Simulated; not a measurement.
# MgTe: convergence and level of theory in optics, part 2 of 2

Settings are changed, step by step, from a base run on MgTe.

DFT, PBE, plane-wave PAW, default files, scalar-relativistic, independent-particle optical response without local fields.

So far, electronic dielectric constant ε∞, mean over x, y and z (by symmetry where fewer were run): step 2 (spectrum) 6.08.

In doubt: masses and optical values from hybrid runs of this build are listed as unsure, which bears on optical spectra.

### Step 5. Functional LDA (continued)

Level of this step: DFT, LDA, plane-wave PAW, default files, scalar-relativistic, independent-particle optical response without local fields.

The Im ε, E ∥ x or y has structure finer than the step of the table below, so its rows give means over 1 eV, whole bins alone (the curve runs from 0 to 20 eV). Peaks (eV: height): base run 4.5: 21.4; functional LDA 4.5: 21.6.

The runs together, line E ∥ x or y. The Im ε, E ∥ x or y by photon energy; means over each step:

| photon energy (eV) | base run | functional LDA |
| --- | --- | --- |
| 1 | 0 | 0 |
| 2 | 0 | 0.0149 |
| 3 | 0.586 | 0.998 |
| 4 | 7.67 | 10.6 |
| 5 | 13.2 | 11.8 |
| 6 | 8.73 | 8.41 |
| 7 | 5.30 | 4.94 |
| 8 | 2.73 | 2.59 |
| 9 | 1.45 | 1.36 |
| 10 | 0.869 | 0.820 |
| 11 | 0.531 | 0.499 |
| 12 | 0.428 | 0.413 |
| 13 | 0.458 | 0.452 |
| 14 | 0.343 | 0.336 |
| 15 | 0.341 | 0.349 |
| 16 | 0.257 | 0.259 |
| 17 | 0.196 | 0.201 |
| 18 | 0.157 | 0.161 |
| 19 | 0.130 | 0.134 |

ε∞ goes from 6.08 to 6.35, the least direct gap goes from 2.56 to 2.32 eV, the onset goes from 2.74 to 2.50 eV and the main peak goes from 4.57 to 4.44 eV, at about the same cost.

### Step 6. Spin-orbit coupling

Does spin-orbit coupling matter here? It needs spinor wave functions, so it costs several times more.

This step: DFT, PBE, plane-wave PAW, default files, with spin-orbit coupling, independent-particle optical response without local fields.

Input file input.yaml:

```yaml
crystal:
  lattice:
    - [4.52, 0.0, 0.0]
    - [-2.26, 3.9144348251, 0.0]
    - [0.0, 0.0, 7.33]
  atoms:
    - { symbol: Te, position: [0.6666666667, 0.3333333333, 0.885] }
    - { symbol: Te, position: [0.3333333333, 0.6666666667, 0.385] }
    - { symbol: Mg, position: [0.6666666667, 0.3333333333, 0.5] }
    - { symbol: Mg, position: [0.3333333333, 0.6666666667, 0.0] }
kpoints:
  mp_grid: { grid: [6, 6, 3] }
scf:
  occupations: { method: fixed }
hamiltonian:
  xc: pbe
  pseudopotentials: { kind: paw_fr }
magnetization:
  noncollinear: true
  spin_orbit: true
output:
  optics:
    e_range: [0, 20]
    de: 0.05
    sigma: 0.1
    nscf_kmesh: { grid: [9, 9, 4] }
    bands: { spectra_wanted_up_to: 20 }
```

Run with:

```bash
> dft run input.yaml --threads 4 --pin off --max-ram 8192MiB --backend cpu --events-out ev --progress --plain --runs-dir out
```

Numbers of over 12 decimals in the logs are rounded to 6 here.

Output:

```text
[...]
Crystal: 4 atoms, lattice volume = 129.691 Å³
Basis set: ecut = 420 eV, 2539 PW (Γ)
Bands: 64, of which v1, the nominal top of the filled ones, is band 52 counted from 1 (51 counted from 0)
[...]
k-points: 14 of 108 (time reversal used)
[...]
SCF 1 converged in 11 iterations: F = -17816.465963 eV  dr2 = 1.16e-12
[...]
SCF converged after 11 iterations
Magnetization: |M| = 0.0000 μB,  M = (+0.0000, +0.0000, +0.0000) μB
[...]
Free energy (F): -17816.465963 eV
[...]
Fermi energy:    5.046634 eV
[...]
(head of the table of spectra)
# eps_inf(xx yy zz) = 6.063164 6.063164 6.205038
# eps_inf_bands = all
# eps_inf_summed_bands(xx yy zz) = 6.023351 6.023351 6.165563
# eps_inf_completed(xx yy zz) = 6.063164 6.063164 6.205038
# k_sum = mesh_cells
# eps2_relative_error = 0.0009
# eps_inf_relative_error = 0.0037
# f_sum_n_eff(xx yy zz) = 28.503362 28.503362 28.650719 of n_electrons = 52.000000
# f_sum_n_eff_momentum_only(xx yy zz) = 16.280115 16.280115 16.306749
# n_bands = 169
# n_bands_set_by = photon_energy
# valid_up_to_ev = 28.370149
# evaluated_top_ev = 106.000000
# all_electron_strengths = true
# band_completion = completed
# lanczos_steps = 6
# wanted_up_to_ev = 20.000000
# change_inside_cells = 0.0004 (estimated)
```

Elapsed: 13 min, on 4 threads of AMD EPYC 7R13 (Zen 3), shared host; peak memory 3.6 GiB; 39 min of CPU time.

Numbers from this step:

| Quantity | Value |
| --- | --- |
| electronic dielectric constant ε∞, mean over x, y and z (by symmetry where fewer were run) | 6.110 |
| main peak of Im epsilon, first axis | 4.545 eV |
| centre of weight of the strongest loss peak in the window | 14.12 eV |
| photocurrent from vertical transitions in a film 500 nm thick on a perfect mirror (two passes), AM1.5G, no front reflection, all carriers collected | 6.332 mA/cm² |
| least direct gap on the mesh | 2.338 eV |
| bands summed | 169 |
| spectra valid up to | 28.37 eV |
| program's estimate of the k-sum error in Im epsilon | 0.09 % |
| electrons in the f-sum | 28.50 |

The runs together, line E ∥ x or y. Im ε, E ∥ x or y against photon energy; read off at these points:

| photon energy (eV) | base run | spin-orbit coupling |
| --- | --- | --- |
| 2.00 | 0 | 0 |
| 2.50 | 4.1e-4 | 0.226 |
| 3.00 | 0.654 | 0.649 |
| 3.50 | 1.24 | 2.06 |
| 4.00 | 6.93 | 6.88 |
| 4.50 | 20.2 | 19.5 |
| 5.00 | 9.87 | 11.5 |
| 5.35 | 11.1 | 9.44 |
| 5.50 | 9.95 | 10.5 |
| 6.00 | 8.97 | 7.90 |
| 6.50 | 7.44 | 6.88 |
| 7.00 | 5.11 | 5.57 |
| 7.50 | 3.41 | 3.47 |
| 8.00 | 2.77 | 2.75 |
| 8.50 | 1.96 | 1.97 |
| 9.00 | 1.44 | 1.48 |
| 9.50 | 1.07 | 1.09 |
| 10.00 | 0.849 | 0.881 |
| 10.50 | 0.677 | 0.676 |
| 11.00 | 0.507 | 0.523 |
| 11.50 | 0.447 | 0.454 |
| 12.00 | 0.396 | 0.438 |
| 12.50 | 0.456 | 0.447 |
| 13.00 | 0.484 | 0.486 |
| 13.50 | 0.389 | 0.393 |
| 14.00 | 0.317 | 0.320 |
| 14.50 | 0.392 | 0.383 |
| 15.00 | 0.332 | 0.342 |
| 15.50 | 0.280 | 0.289 |
| 16.00 | 0.269 | 0.272 |
| 16.50 | 0.214 | 0.214 |
| 17.00 | 0.195 | 0.201 |
| 17.50 | 0.187 | 0.189 |
| 18.00 | 0.153 | 0.156 |
| 18.50 | 0.137 | 0.140 |
| 19.00 | 0.128 | 0.130 |
| 19.50 | 0.12 | 0.121 |
| 20.00 | 0.104 | 0.109 |

ε∞ goes from 6.08 to 6.11, the least direct gap goes from 2.56 to 2.34 eV, the onset goes from 2.74 to 2.50 eV and the main peak goes from 4.57 to 4.55 eV, at 12 times the base run's time.

### Step 7. Cost and result

Times are for 4 threads of AMD EPYC 7R13 (Zen 3), shared host. The runs compared:

| no. | run | electronic dielectric constant ε∞, mean over x, y and z (by symmetry where fewer were run) | least direct gap on the mesh (eV) | time | memory (GiB) |
| --- | --- | --- | --- | --- | --- |
| 1 | spectrum | 6.075 | 2.561 | 64 s | 1.5 |
| 2 | base functional on a coarse mesh, 5×5×3 (k not converged) | 6.230 | 2.559 | 2.5 s | 0.45 |
| 3 | hybrid HSE06 (k not converged) | 5.054 | 3.427 | 3.6 min | 1.5 |
| 4 | functional LDA | 6.346 | 2.317 | 64 s | 1.6 |
| 5 | spin-orbit coupling | 6.110 | 2.338 | 13 min | 3.6 |

### Step 8. Results

| Property | Result |
| --- | --- |
| electronic dielectric constant ε∞, mean over x, y and z (by symmetry where fewer were run) (independent particles) | 6.08 |
| absorption onset, first axis (α over 10⁴ cm⁻¹, or the direct gap if that lies higher) | 2.74 eV |
| main peak of Im epsilon, first axis | 4.57 eV |
| centre of weight of the strongest loss peak in the window, first axis | 14.1 eV |
| photocurrent from vertical transitions in a film 500 nm thick on a perfect mirror (two passes), AM1.5G, no front reflection, all carriers collected | 3.78 mA/cm² |

ε∞ moves most in “hybrid HSE06, against base functional on a coarse mesh, 5×5×3” (-19 %) and “functional LDA” (+4 %). It changes by under 1 % in “spin-orbit coupling”. The absorption coefficient passes 10⁴ cm⁻¹ at 2.74 eV, inside the visible range. Across the runs of step 7 the electronic dielectric constant ε∞, mean over x, y and z (by symmetry where fewer were run) runs from 5.05 (hybrid HSE06 (k not converged)) to 6.35 (functional LDA), while the wall time spans a factor of 316. Excitons and phonon-assisted transitions are missing, and so are local fields; PBE gaps are as a rule too small, which pulls the onset down and ε∞ up. In the base run ε includes the program's bounded estimate of what the bands above those summed add. Spin-orbit coupling is left out of the base run although heavy atoms are present.

[Logs are printed without paths, hosts, clocks, repeated set-up lines and the standing remarks that a program may print on its own settings, such as how far it seeks lower states.]

[Hosts, paths, dates, database ids (printed as entryN), source tags and the programs' standing remarks are cut or masked in the printed files.]
